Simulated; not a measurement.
# MgF2 (P4_2/mnm): Au_Mg, q = 0, part 2 of 2

One charge state (0) of a substitutional impurity in MgF2 (P4_2/mnm), run in a cell of 72 host atoms with 1 Mg taken out and 1 Au put in.

Plane-wave PAW DFT, PBEsol; relaxation and single points of a defect supercell.

So far: Starting point; Relaxing the atoms, PBEsol.

**3. Single point**

Level of this step: plane-wave PAW DFT, PBEsol; single point of a neutral defect supercell on the structure relaxed with PBEsol; PAW set soft_1.

Defect states can disperse in a cell of this size, so the energy is taken again at a 2×2×2 shifted mesh, on the relaxed structure. This run also reports how far each state near the gap is spread, and the spin density at the nuclei.

The sampling is now a 2×2×2 shifted mesh.

Input file q0_M1.point/input.yaml:

```yaml
crystal:
  checkpoint: "../q0_M1.relax.run"
  host: checkpoint
basis:
  ecutwfc: 420
  xc_grid: 2
hamiltonian:
  xc: pbesol
  pseudopotentials: { kind: paw, paw: { folder: soft_1 }, xc_functional: pbe }
kpoints:
  mp_grid: { grid: [2, 2, 2], shift: [0.5, 0.5, 0.5] }
magnetization:
  spin_polarized: true
  initial_magnetization: 1
  spin_locking: { lock_magnetization: hard }
scf:
  occupations: { method: fermi_dirac, width: 0.01 }
  max_iter: 60
output:
  forces: true
  eigenvalues: true
  charged_corrections:
    epsilon: [2.03, 2.03, 2.06]
    static_epsilon: [5.73, 5.73, 4.84]
    defect_position: [0.5, 0.5, 0.666667]
  eigenstates: { localisation: true }
  populations: true
  efg: {}
checkpoint:
  read: "../q0_M1.relax.run"
  write: "../q0_M1.point.run"
  compress: false
  write_wavefunctions: false
  write_every: 100000
```

Command:

```console
> dft run input.yaml --threads 4 --pin off --max-ram 15073MiB --backend cpu --events-out ev --progress --plain --runs-dir out
```

Numbers of over 12 decimals in the logs are rounded to 6 here.

Output:

```text
[...]
crystal.checkpoint: the structure is that of <dir>, a `relax` run, at its step 7: its result, under pbesol at a charge of 0 e; 72 atoms read, 0 with a starting moment; crystal.structure_sha256 for this input is
Au: output.efg is read without spin–orbit coupling, which moves field gradients at and beside such atoms by some per cent and up to a factor of two; PAW files take it under magnetization.noncollinear and magnetization.spin_orbit
[...]
Crystal: 72 atoms, lattice volume = 791.292 Å³
Basis set: ecut = 420 eV, 15483 PW (Γ), exchange–correlation on 128×128×128 points (8 copies of the dense FFT grid, shifted against one another)
Bands: 365, of which v1, the nominal top of the filled ones, is band 293 counted from 1 (292 counted from 0)
Symmetry: 1 space group operations
[...]
k-points: 4 of 8 (time reversal used)
[...]
Stability of the state it starts from, as read at its close in the collinear treatment: not read negative (Ritz values of 1 − χ₀K, real part plus size of imaginary part, from 1.1 to 1.3, by its mixing steps under no symmetry); [...]
Starting moments: Σ|m| = 1 μB on 72 of 72 sites; this step starts from the density that it was given
[...]
iter 1 solved again at ethr=3.66e-8 eV; its pass at ethr=3.10e-3 eV (dr2=2.14e-4 eV) is discarded
[...]
SCF iter   4: F=-95518.052222 eV  HF=-95518.052222 eV  |F-HF|=2.91e-9  |Δ(HF+E_count)|=   7.31e-8  Δρ=7.56e-7 (↑5.00e-7 ↓7.56e-7)  dr2=6.36e-9  dr2_m=1.03e-9  M=1.000 μB ∫|m|=1.078 μB  ethr=1.21e-11  ⟨swp⟩=3.0  Hψ=6808  notcnv=0
SCF 1 converged in 4 iterations: F = -95518.052222 eV  dr2 = 6.36e-9
[...]
SCF converged after 4 iterations
Magnetization: 1.0000 μB (293.0000 up, 292.0000 down)
Absolute magnetization: 1.0747 μB (∫|ρ↑−ρ↓|, with the PAW one-centre terms)
[...]
Per-site moments (μB) at R_I (Å): [(-2.5514089064166544e-6, 0.819716), (2.778533693902219e-7, 0.815271), (-4.369980883565338e-6, 0.820358), [... 69 left out ...]
Free energy (F): -95518.052222 eV
[...]
Internal energy: -95518.052222 eV  (E = F + TS)
E sigma→0 (E₀):  -95518.052222 eV
Fermi energy:    5.191012 (↑ 6.724133, ↓ 5.191012) eV
[...]
--- Forces (eV/Å), atoms counted from 1 ---
  atom   1  Mg    -0.00008233    -0.00014757     0.00018915
  atom   2  Mg    -0.00026741     0.00041596     0.00015190
  [... 12 atoms left out ...]
  atom  15  F     -0.00266518    -0.00296373    -0.00005681
  [... 12 atoms left out ...]
  atom  28  F      0.00133922    -0.00144272     0.00068115
  [... 5 atoms left out ...]
  atom  34  F     -0.00131550     0.00114027     0.00037224
  [... 13 atoms left out ...]
  atom  48  F      0.00126458    -0.00105273     0.00016609
  [... 4 atoms left out ...]
  atom  53  F     -0.00084046     0.00031383    -0.00062253
  atom  54  F     -0.00219552     0.00183788    -0.00067620
  [... 1 atom left out ...]
  atom  56  Mg     0.00153030    -0.00145565    -0.00574287
  [... 5 atoms left out ...]
  atom  62  Mg    -0.00162059     0.00159890     0.00561002
  [... 5 atoms left out ...]
  atom  68  Au    -0.00006854    -0.00099207     0.00005818
  [... 2 atoms left out ...]
  atom  71  F      0.00276216     0.00319326     0.00007103
  [... 1 atom left out ...]
  max |Σ_I F_I| component: 2.61e-6 eV/Å
--- PAW observables at the nuclei: V_zz in 10²¹ V/m², potentials from the cell's mean, atoms counted from 1 ---
  [... 28 lines on atoms farther from the defect left out ...]
  atom  15  F  V_zz =   +11.489860   η = 0.6226   by run symmetry: allowed
            electrostatic potential = -735.067529 V   contact ρ = 3115.799607 e/Å³   contact ρ_s (e/Å³): all electrons +0.656150, valence +0.843116
  [... 24 lines on atoms farther from the defect left out ...]
  atom  28  F  V_zz =    -4.861938   η = 0.7722   by run symmetry: allowed
[...]
atom  34  F  V_zz =    +8.904812   η = 0.9302   by run symmetry: allowed
[...]
atom  48  F  V_zz =    +8.902785   η = 0.9303   by run symmetry: allowed
[...]
atom  53  F  V_zz =    -4.748889   η = 0.3310   by run symmetry: allowed
[...]
atom  54  F  V_zz =    -4.860794   η = 0.7728   by run symmetry: allowed
[...]
atom  56  Mg V_zz =    -0.888657   η = 0.2198   by run symmetry: allowed
[...]
atom  62  Mg V_zz =    -0.888697   η = 0.2203   by run symmetry: allowed
[...]
atom  68  Au V_zz =   -42.182445   η = 0.3436   by run symmetry: allowed
[...]
atom  71  F  V_zz =   +11.490497   η = 0.6226   by run symmetry: allowed
[...]
--- Band table (eV; the first three rows and the last of 8) ---
[...]
[... further k-points left out ...]
--- Löwdin populations: 72 sites ---
  site symbol       q [e]    m [muB]
     0     Mg      8.3445    -0.0000
     1     Mg      8.3436    -0.0000
  [... 12 atoms left out ...]
    14      F      7.6578     0.0896
  [... 12 atoms left out ...]
    27      F      7.7597     0.0004
  [... 5 atoms left out ...]
    33      F      7.6747     0.0854
  [... 13 atoms left out ...]
    47      F      7.6747     0.0854
  [... 4 atoms left out ...]
    52      F      7.7759    -0.0000
    53      F      7.7597     0.0004
  [... 1 atom left out ...]
    55     Mg      8.3451    -0.0001
  [... 5 atoms left out ...]
    61     Mg      8.3451    -0.0001
  [... 5 atoms left out ...]
    67     Au     17.8126     0.6315
  [... 2 atoms left out ...]
    70      F      7.6577     0.0896
  [... 1 atom left out ...]
  spilling = 0.004256 (of n_electrons = 585.000000)
```

The job ended after 3.1 min (4 threads of Arm Neoverse V1, shared host; peak memory 5.4 GiB).

Under PBEsol at a 2×2×2 shifted mesh the largest force component on this structure is 0.01 eV/Å.

From eigenstates.tsv, first k-point; energies on the run's zero. The participation number counts the atoms that a state is spread over, of 72; bands count from 0.

```tsv
spin	band	energy (eV)	occupation	participation	largest share on	share
down	286	2.405	1.00	11.1	F28	0.18
down	287	2.479	1.00	19.8	F54	0.12
down	288	3.183	1.00	1.5	Au68	0.80
down	289	3.242	1.00	2.3	Au68	0.64
down	290	3.420	1.00	2.1	Au68	0.67
down	291	4.863	1.00	2.4	Au68	0.62
down	292	5.520	0.00	2.5	Au68	0.61
down	293	8.935	0.00	7.8	Au68	0.30
down	294	10.374	0.00	60.0	Au68	0.05
down	295	11.191	0.00	53.8	F35	0.03
down	296	11.285	0.00	57.9	F3	0.03
up	287	2.474	1.00	19.0	F54	0.12
up	288	2.911	1.00	1.6	Au68	0.78
up	289	3.044	1.00	2.6	Au68	0.60
up	290	3.211	1.00	2.4	Au68	0.63
up	291	4.620	1.00	2.6	Au68	0.59
up	292	4.681	1.00	2.7	Au68	0.58
up	293	8.771	0.00	7.1	Au68	0.32
up	294	10.348	0.00	62.3	Au68	0.05
up	295	11.187	0.00	53.7	F35	0.03
up	296	11.281	0.00	57.7	F3	0.03
up	297	11.753	0.00	47.0	F11	0.05
```

Under PBEsol at the first k-point of a 2×2×2 shifted mesh, the highest filled state is spin down, spread over 2 of 72 atoms, and the lowest empty one, 0.66 eV above it, is spin down, spread over 2 of 72 atoms.

Valence electrons by atom (Löwdin), nearest atoms first, with the excess over far atoms of the same element, which can also hold differences between inequivalent host sites (the log counts sites from 0):

```tsv
atom	distance from the centre (Å)	electrons	excess
Au68	0.00	17.813	-
F15	2.09	7.658	-0.119
F71	2.09	7.658	-0.119
F48	2.17	7.675	-0.102
F34	2.17	7.675	-0.102
F54	2.39	7.760	-0.017
F28	2.39	7.760	-0.017
Mg62	3.12	8.345	0.001
```

The largest moments in the atoms' spheres: Au68 0.56, F71 0.08, F15 0.08, F34 0.08, F48 0.08, F69 0.00 μB.

Isotropic hyperfine couplings from the contact spin densities (Fermi contact term with core polarisation, no dipolar part), the largest:

```tsv
atom	isotope	distance from the centre (Å)	contact spin density (e/Å³)	A (MHz)
F71	19F	2.09	0.656	409.1
F15	19F	2.09	0.656	409.1
F34	19F	2.17	0.502	312.9
F48	19F	2.17	0.502	312.8
Au68	197Au	0.00	-10.3	-118.7
F54	19F	2.39	-0.0290	-18.1
F28	19F	2.39	-0.0290	-18.1
F69	19F	4.59	0.0262	16.3
F17	19F	4.58	0.0262	16.3
F21	19F	4.70	0.00553	3.4
```

From the caveats of place-levels on the PBEsol run of this state at a 2×2×2 shifted mesh, each cut to its opening words:

- charge 0 (1 μB): its alignment with the host at atomic sites is doubtful: the mean over the far sites moves by +0.0798 eV from their farther parts to their nearer, more than [...]
- charge 0 (1 μB): its displacements don't fall off away from the defect: farther atoms stand 0.012 Å off the host's places
- charge 0 (1 μB): flagged: stability check not made

**4. Results**

```yaml
charge: 0
total_moment: 1.00 μB, locked in the input
energy_gained_in_the_first_finished_relaxation_of_this_state_as_set_up: 3.70 eV, from the randomly displaced start
largest_displacement_from_the_ideal_sites: 0.40 Å
neighbours_of_au68: F 2.09, F 2.09, F 2.17, F 2.17, F 2.39, F 2.39 Å
move_of_au68_off_its_site: 0.00 Å
highest_filled_state_at_the_first_k_point: spin down, spread over 2 of 72 atoms
lowest_empty_state_at_the_first_k_point: 0.66 eV above it, spin down, spread over 2 of 72 atoms
largest_moment_in_an_atom_s_sphere: 0.56 μB on Au68
largest_contact_hyperfine_coupling: 409 MHz (19F, F71)
```

At charge 0 the cell relaxes by 3.70 eV from its start (a figure that depends in part on that start) in its first finished relaxation; after the last one (PBEsol) atoms stand up to 0.40 Å from the ideal sites; at the first k-point the highest filled state is spread over 2 of 72 atoms and the lowest empty one lies 0.66 eV above it. place-levels (PBEsol) holds charge 0 at 1 μB, and puts (+1/0) at 1.71 eV and (0/−1) at 3.86 eV above the valence top, with a gap of 6.89 eV. The energy fell by 3.696 eV from the randomly displaced start; against the sites as typed, F28 ends farthest off, by 0.40 Å, once the mean shift is taken out. Limits: PBEsol makes the gap too small and tends to spread out bound carriers; spin–orbit coupling, which can matter with heavy atoms, is left out.

[Logs are printed without paths, hosts, clocks, repeated set-up lines and the standing remarks that a program may print on its own settings, such as how far it seeks lower states.]

[Hosts, paths, dates, database ids (printed as entryN), source tags and the programs' standing remarks are cut or masked in the printed files.]

[A defect's name tells the site on which it was built; relaxed atoms can leave that site.]

[For some hosts the program warned that the k-mesh of the response run may be too coarse for force constants and the static dielectric constant; such warnings are not shown here.]
